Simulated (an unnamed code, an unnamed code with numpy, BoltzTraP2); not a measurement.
# CaC2: Seebeck coefficient, 900 K against p-type doping, fitted and tested on a withheld row

System: CaC2, 1 Ca and 2 C in the cell, space group Immm. Cell as run: a = 4.034, b = 4.034, c = 4.034 Å, angles 124.9, 106.2, 98.6°, 3 atoms. From the study “Carriers in CaC2”.

Method: DFT PBEsol, scalar-relativistic, plane waves, PAW (unnamed code). Settings shared by all rows: cutoff 420 eV. Semilocal functionals usually give gaps that are too small, and light masses that are too light along with them.

Boltzmann transport in rigid bands with a constant relaxation time, without phonon drag. Mean of the diagonal.

The table, with one value held back:

| p-type doping (cm⁻³) | Seebeck coefficient, 900 K (μV/K) |
| --- | --- |
| 1.000e17 | 951.8 |
| 1.000e18 | 753.4 |
| 3.000e18 | 658.8 |
| 1.000e19 | 555.2 |
| 3.000e19 | 460.9 |
| 1.000e20 | 358.7 |
| 3.000e20 | ? |
| 1.000e21 | 178.8 |

Q: Fit the rows given and predict the Seebeck coefficient, 900 K at p-type doping = 3.000e20 cm⁻³.

**Law.** For a non-degenerate semiconductor the Seebeck coefficient moves by (k/e) ln 10 = 198 μV/K for each decade of carriers, a straight line in log10 n. Only rows with |S| over 200 μV/K (a picked bound, near the onset of degeneracy) and past any maximum of |S| are used. In symbols, S = c0 + c1 log10 n, with Seebeck coefficient, 900 K in μV/K.

**Fit.** Least squares on 6 rows: the means are 18.659 for log10 n and 623.133 for the value; the sums about the means are Sxx = 5.80337 and Sxy = -1148.07. So c1 = Sxy/Sxx = -197.828 and c0 = 623.133 − c1 × 18.659 = 4314.42.

| p-type doping (cm⁻³) | log10 n | computed | fit | computed − fit |
| --- | --- | --- | --- | --- |
| 1.000e17 | 17 | 951.8 | 951.34 | 0.46 |
| 1.000e18 | 18 | 753.4 | 753.52 | -0.12 |
| 3.000e18 | 18.477 | 658.8 | 659.15 | -0.35 |
| 1.000e19 | 19 | 555.2 | 555.69 | -0.49 |
| 3.000e19 | 19.477 | 460.9 | 461.32 | -0.42 |
| 1.000e20 | 20 | 358.7 | 357.86 | 0.84 |

The slope is -198 μV/K a decade, 100 % of the non-degenerate 198.

**Prediction.** At p-type doping = 3.000e20 cm⁻³, log10 n = 20.477, so the law predicts 263.50 μV/K. The computed value is 268.3 μV/K, 4.80 above the prediction (1.8 % of it). The row lies beyond the fitted rows, so this is an extrapolation. The miss is 9.7 times the rms residual of the fit, 0.49.

Measured cost of this study's runs, whether or not they are used above (unnamed code, PBEsol, CaC2, 3 atoms, cutoff 420 eV), all on 2 threads of Arm Neoverse V1, shared host:

| run | k-mesh | dense mesh | runs | wall time |
| --- | --- | --- | --- | --- |
| SCF | 6×6×6 | – | 1 | 1.7 s |
| cell relaxation | 10×10×10 | – | 2 | 8.4 to 29 s each |
| SCF | 10×10×10 | – | 1 | 3.6 s |
| SCF, dense-mesh levels and bands, from a saved state | 10×10×10 | 12×12×12 | 1 | 8.8 s |
| SCF and states at listed k-points, from a saved state | 10×10×10 | – | 3 | 4.4 to 7 s each |

[Hosts, paths, dates, database ids (printed as entryN), source tags and the programs' standing remarks are cut or masked in the printed files.]
